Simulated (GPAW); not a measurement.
```json
{"subject": "BN (Fmm2): G0W0 with GPAW, start to end", "lattice_ang": [[0.0, 3.4953, 2.1661], [1.2516, -0.0, 2.1661], [1.2516, 3.4953, 0.0]], "atoms": [["B", 0.0, 0.0, 1.0], ["N", 0.6667, 0.6667, 0.3333]], "method": "DFT, LDA, plane waves, PAW (and 1 further level or step)", "program": "GPAW 26.7.0", "settings_of_one_run": "cutoff 600 eV, GPAW PAW setups 1.2.1 data release, 6×6×6 k-mesh, nbands 40", "cost": "4 runs, 1.7 min in all on 4 MPI ranks of Arm Neoverse V2, shared host (the runs of this entry)", "notes": "The cell and positions are those that the Materials Project relaxed with its own functionals (PBE, PBE+U or r2SCAN), kept fixed. This is not the form that BN usually takes at ambient conditions. Bands and cutoff are finite, so the gap is not at the basis limit. The miss can reach some tenths of an eV and take either sign; the mesh is an error of its own. The 6×6×6 mesh is coarse for this cell, which bears on the long-range parts of exchange and screening.", "results": {"lda_gap": "3.58 eV, indirect", "g0w0_gap_on_the_mesh": "5.18 eV", "g0w0_gap_over_the_zone_rigid_shift": "5.11 eV", "gw_settings": "6×6×6 mesh, 30 bands, screening to 80 eV, Godby-Needs plasmon pole", "known_limits": "not at the basis limit; coarse k mesh"}}
```

[Paths, hosts, dates, memory and timing lines, banners, echoed tables and standing remarks are left out of the program output.]

[Logs are printed without paths, hosts, clocks, repeated set-up lines and the standing remarks that a program may print on its own settings, such as how far it seeks lower states.]

[Runs of the session that timed out or met a known fault of the program may be left out.]

[Hosts, paths, dates, database ids (printed as entryN), source tags and the programs' standing remarks are cut or masked in the printed files.]
